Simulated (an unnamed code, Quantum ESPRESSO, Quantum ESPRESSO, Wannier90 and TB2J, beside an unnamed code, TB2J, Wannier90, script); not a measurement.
# NiO: exchange couplings from Wannier functions

How far can couplings from a Wannier model of NiO be trusted?

Program: Quantum ESPRESSO, Wannier90 and TB2J, beside the unnamed code. Level of theory: PBE, plane waves, collinear spins. Results are calculated unless marked as measured.

This account leaves out most program logs.

In doubt: couplings from runs with rigid moments are approximate, which would bear on exchange couplings and what follows from them.

## Step 1: Set-up

It takes space group Fm-3m (No. 225, cubic). Conventional cell: a = 4.172 Å, b = 4.172 Å, c = 4.172 Å, α = 90.00°, β = 90.00°, γ = 90.00°. Ni has 6 O at 2.09 Å nearest. Nearest to O lie 6 Ni at 2.09 Å. Farther neighbours and most contacts between anions are not listed.

The cell is taken from the Crystallography Open Database. 

## Step 2: Collinear state

Isotropic couplings come from the two spin channels of a collinear state, so this run has no spin–orbit coupling. It also sets the energy scale for the windows.

Starting order: parallel moments.

Input file scf.in:

```
&control
  calculation = 'scf', prefix = 'w', outdir = './tmp', pseudo_dir = './pseudo'
/
&system
  ibrav = 0, nat = 2, ntyp = 2
  ecutwfc = 83
  occupations = 'smearing', smearing = 'mv', degauss = 0.009996
  nbnd = 17
  nspin = 2
  starting_magnetization(1) = 0.167
/
&electrons
  conv_thr = 1e-09, mixing_beta = 0.4, mixing_mode = 'plain', electron_maxstep = 100
/
CELL_PARAMETERS angstrom
 0.00000000 2.08590164 2.08590164
 2.08590164 0.00000000 2.08590164
 2.08590164 2.08590164 0.00000000
ATOMIC_SPECIES
 Ni 1.0 Ni.upf
 O 1.0 O.upf
ATOMIC_POSITIONS crystal
 Ni 0.00000000 0.00000000 0.00000000
 O 0.50000000 0.50000000 0.50000000
K_POINTS automatic
 6 6 6 0 0 0
```

Command:

```
OMP_NUM_THREADS=1 mpirun -n 2 pw.x -nk 2 -in scf.in > scf.out
```

This step gave:

- Fermi energy: 14.78 eV
- magnetization: 1.77 μB
- absolute magnetization: 1.78 μB

Spin moment in the sphere by atom:

| atom | spin moment in the sphere (μB) |
| --- | --- |
| Ni1 | 1.43 |
| O2 | 0.29 |

The run ends ferromagnetic, in the typed pattern.

## Step 3: Non-self-consistent run

This interface needs every point of a uniform mesh, without symmetry, and many empty states for the outer window.

Input file nscf.in:

```
&control
  calculation = 'nscf', prefix = 'w', outdir = './tmp', pseudo_dir = './pseudo', verbosity = 'low'
/
&system
  ibrav = 0, nat = 2, ntyp = 2
  ecutwfc = 83
  occupations = 'smearing', smearing = 'mv', degauss = 0.009996
  nbnd = 21
  nspin = 2
  starting_magnetization(1) = 0.167
  nosym = .true., noinv = .true.
/
&electrons
  conv_thr = 1e-09, mixing_beta = 0.4, mixing_mode = 'plain', electron_maxstep = 100, diago_full_acc = .true.
/
CELL_PARAMETERS angstrom
 0.00000000 2.08590164 2.08590164
 2.08590164 0.00000000 2.08590164
 2.08590164 2.08590164 0.00000000
ATOMIC_SPECIES
 Ni 1.0 Ni.upf
 O 1.0 O.upf
ATOMIC_POSITIONS crystal
 Ni 0.00000000 0.00000000 0.00000000
 O 0.50000000 0.50000000 0.50000000
K_POINTS crystal
216
 0.0000000000 0.0000000000 0.0000000000 0.00462963
 0.0000000000 0.0000000000 0.1666666667 0.00462963
 0.0000000000 0.0000000000 0.3333333333 0.00462963
 ... (the rest of the uniform mesh)
```

Command:

```
OMP_NUM_THREADS=1 mpirun -n 2 pw.x -nk 2 -in nscf.in > nscf.out
```

## Step 4: The interface to Wannier90, spin up

Overlaps and projections are written for Wannier90; the same call with spin_component = 'down' serves the other channel.

Input file pw2wan.in:

```
&inputpp
  outdir = './tmp', prefix = 'w', seedname = 'w_up'
  write_mmn = .true., write_amn = .true., spin_component = 'up'
/
```

Command:

```
OMP_NUM_THREADS=1 mpirun -n 2 pw2wannier90.x -in pw2wan.in > pw2wannier90_up.out
```

## Step 5: Subspace and localisation, spin up

Wannier90 first disentangles the subspace, then fixes the gauge.

Input file w_up.win:

```
num_wann = 10
num_bands = 17
exclude_bands = 1-4
dis_win_max = 37.02
dis_froz_max = 16.2
dis_num_iter = 200
dis_conv_tol = 1e-7
dis_mix_ratio = 0.8
num_iter = 100
conv_tol = 1e-6
conv_window = 4
num_print_cycles = 50
guiding_centres = true
write_hr = true
write_xyz = true
begin projections
f=0.000000,0.000000,0.000000:s;d
f=0.500000,0.500000,0.500000:s;p
end projections
begin unit_cell_cart
ang
 0.00000000 2.08590164 2.08590164
 2.08590164 0.00000000 2.08590164
 2.08590164 2.08590164 0.00000000
end unit_cell_cart
begin atoms_frac
Ni 0.00000000 0.00000000 0.00000000
O 0.50000000 0.50000000 0.50000000
end atoms_frac
mp_grid = 6 6 6
begin kpoints
 0.0000000000 0.0000000000 0.0000000000
 0.0000000000 0.0000000000 0.1666666667
 0.0000000000 0.0000000000 0.3333333333
 ... (the rest of the uniform mesh)
end kpoints
```

Command:

```
OMP_NUM_THREADS=1 mpirun -n 2 wannier90.x w_up > wannier90_up.out
```

This step gave:

```yaml
gauge_invariant_spread: 5.415 Å²
diagonal_spread: 0 Å²
off_diagonal_spread: 0.9514 Å²
total_spread: 6.367 Å²
```

Interpolated by postw90 (geninterp) along a path through the zone, the model misses the run's bands near the Fermi energy by 2.1 meV r.m.s. (6.2 meV at most).

## Step 6: Subspace and localisation, spin down

w_dn.win is the same file as w_up.win; the overlaps are those of the other spin channel.

Command:

```
OMP_NUM_THREADS=1 mpirun -n 2 wannier90.x w_dn > wannier90_dn.out
```

Numbers from this step:

* gauge-invariant spread: 5.592 Å²
* diagonal spread: 0 Å²
* off-diagonal spread: 0.9813 Å²
* total spread: 6.574 Å²

Interpolated by postw90 (geninterp) along a path through the zone, the model misses the run's bands near the Fermi energy by 5.4 meV r.m.s. (29 meV at most).

## Step 7: Couplings by TB2J, mesh 7×7×7

TB2J builds Green's functions from the two spin models and rotates the on-site exchange splitting of each magnetic atom.

Command:

```
OMP_NUM_THREADS=1 wann2J.py --posfile POSCAR --efermi 14.7828 --kmesh 7 7 7 --elements Ni --prefix_up w_up --prefix_down w_dn --emin -21.6 --nz 60 --rcut 8 --np 1 --output_path TB2J_results > tb2j.out
```

exchange.out, its first lines:

```text
==========================================================================================
Information:
Exchange parameters generated by TB2J 0.9.22
 Input from collinear Wannier90 data.
 Tight binding data from ./.
 Prefix of wannier function files:w_up and w_dn.
Warning: Please check if the noise level of Wannier function Hamiltonian to make sure it is much smaller than the exchange values.

Wannier90 WS interpolation: global ndegen Wigner-Seitz weights (scheme 1).

==========================================================================================
Cell (Angstrom):
0.00000000  2.08590164  2.08590164
2.08590164  0.00000000  2.08590164
2.08590164  2.08590164  0.00000000

==========================================================================================
Atoms:
(Note: charge and magmoms only count the wannier functions.)
Atom number        x             y             z       w_charge  w_magmom
Ni1             0.00000000    0.00000000    0.00000000    8.6941    1.5157
O1              2.08590164    2.08590164    2.08590164    7.3290    0.3073
Total                                                    16.0230    1.8229

==========================================================================================
Orbitals used in decomposition:
The name of the orbitals for the decomposition:
Ni1 : ['orb_1', 'orb_2', 'orb_3', 'orb_4', 'orb_5', 'orb_6']

==========================================================================================
Exchange:
    i      j          R        J_iso(meV)          vector          distance(A)
----------------------------------------------------------------------------------------
   Ni1   Ni1   ( -1,   0,   0)  1.3006   ( 0.000, -2.086, -2.086)  2.950
J_iso:  1.3006
Combined J tensor (meV) [J = Jiso*I + DMI_antisymmetric + Jani_symmetric]:
[[1.301 0.    0.   ]
 [0.    1.301 0.   ]
 [0.    0.    1.301]]
----------------------------------------------------------------------------------------
   Ni1   Ni1   ( -1,   0,   1)  1.2981   ( 2.086,  0.000, -2.086)  2.950
J_iso:  1.2981
Combined J tensor (meV) [J = Jiso*I + DMI_antisymmetric + Jani_symmetric]:
[[1.298 0.    0.   ]
 [0.    1.298 0.   ]
 [0.    0.    1.298]]
----------------------------------------------------------------------------------------
   Ni1   Ni1   ( -1,   1,   0)  1.2981   ( 2.086, -2.086,  0.000)  2.950
J_iso:  1.2981
Combined J tensor (meV) [J = Jiso*I + DMI_antisymmetric + Jani_symmetric]:
[[1.298 0.    0.   ]
 [0.    1.298 0.   ]
 [0.    0.    1.298]]
----------------------------------------------------------------------------------------
   Ni1   Ni1   (  0,  -1,   0)  1.3006   (-2.086,  0.000, -2.086)  2.950
J_iso:  1.3006
Combined J tensor (meV) [J = Jiso*I + DMI_antisymmetric + Jani_symmetric]:
[[1.301 0.    0.   ]
 [0.    1.301 0.   ]
 [0.    0.    1.301]]
```

## Step 8: Couplings by TB2J, mesh 9×9×9

A finer mesh tests the convergence of the sums.

Command:

```
OMP_NUM_THREADS=1 wann2J.py --posfile POSCAR --efermi 14.7828 --kmesh 9 9 9 --elements Ni --prefix_up w_up --prefix_down w_dn --emin -21.6 --nz 60 --rcut 8 --np 1 --output_path TB2J_results > tb2j.out
```

From the coarser to the finer mesh the mean of the nearest shell goes from 1.30 to 1.30 meV.

## Step 9: The force theorem without a model

The same theorem can be summed over the plane-wave states with the whole exchange field, which needs no model and serves as the reference.

Input file input.yaml:

```yaml
crystal:
  lattice:
    - [0.0, 2.0859016414, 2.0859016414]
    - [2.0859016414, 0.0, 2.0859016414]
    - [2.0859016414, 2.0859016414, 0.0]
  atoms:
    - { symbol: Ni, position: [0.0, 0.0, 0.0], spin: 2.0 }
    - { symbol: O, position: [0.5, 0.5, 0.5] }
magnetization:
  spin_polarized: true
kpoints:
  mp_grid: { grid: [6, 6, 6] }
scf:
  occupations: { method: fermi_dirac, width: 0.1 }
  max_iter: 120
hamiltonian:
  xc: pbe
output:
  eigenstates:
    nscf_kmesh: { grid: [11, 11, 11] }
    top_band: c36
    exchange_couplings: { magnetic: [{ species: Ni }], moments: rigid }
```

Command:

```
dft run input.yaml --threads 2 --pin off --max-ram 5120MiB --backend cpu --events-out ev --progress --plain --runs-dir out
```

The job ended after 7.8 s (2 threads; peak memory 0.32 GiB).

Both sets by shell (meV; means, or a range where the pairs of a shell differ clearly):

| pair | distance (Å) | pairs | TB2J | without a model |
| --- | --- | --- | --- | --- |
| Ni-Ni | 2.950 | 12 | 1.30 | 1.03 |
| Ni-Ni | 4.172 | 6 | -43.9 | -37.4 |
| Ni-Ni | 5.109 | 24 | -0.238 | -0.165 |
| Ni-Ni | 5.900 | 12 | 2.27 | 2.12 |
| Ni-Ni | 6.596 | 24 | -0.210 | 0.00256 |
| Ni-Ni | 7.226 | 8 | 0.122 | 0.128 |

## Step 10: Results

```json
{"J of Ni-Ni at 4.172 Å, TB2J (E = −Σ J e·e, ordered pairs)": "-43.9 meV", "J of Ni-Ni at 4.172 Å, without a model": "-37.4 meV", "r.m.s. difference over the listed pairs": "17 % of the reference"}
```

For the strongest shell of the reference, Ni-Ni at 4.172 Å, TB2J gives -43.9 meV and the sum without a model -37.4 meV; over all listed pairs the two differ by 17 % of the reference (r.m.s.). That is under the 25 % taken as the bar, though single shells miss by more. TB2J takes the on-site part of the exchange splitting and leaves out spin-dependent hoppings, so its couplings hang on the Wannier functions. The reference is free of that choice, but its convergence in the mesh wasn't tested. Potentials (norm-conserving and PAW), meshes and smearings (0.136 and 0.1 eV) differ too, and the largest site moments are 1.43 and 1.39 μB. Summed over the listed shells with the signs of this state, the reference couplings are negative, so they speak against it. O carries a moment too, and its couplings are in neither set. Both rotate rigid moments at a frozen potential, which can miss size and sign. The typed state was kept; it was not shown to be the lowest, and a real sample may order otherwise.

[Logs and program files are shortened in this print: banners, set-up blocks, solver, clock and traceback lines can be left out without a mark of their own.]

[Logs are printed without paths, hosts, clocks, repeated set-up lines and the standing remarks that a program may print on its own settings, such as how far it seeks lower states.]

[Hosts, paths, dates, database ids (printed as entryN), source tags and the programs' standing remarks are cut or masked in the printed files.]

[Where a cell is said to come from a database of computed structures, the database is the Materials Project.]

[Lattice constants of own cells that a recipe calls measured were typed without a cited source.]

[This study's Quantum ESPRESSO runs used version 7.5.]
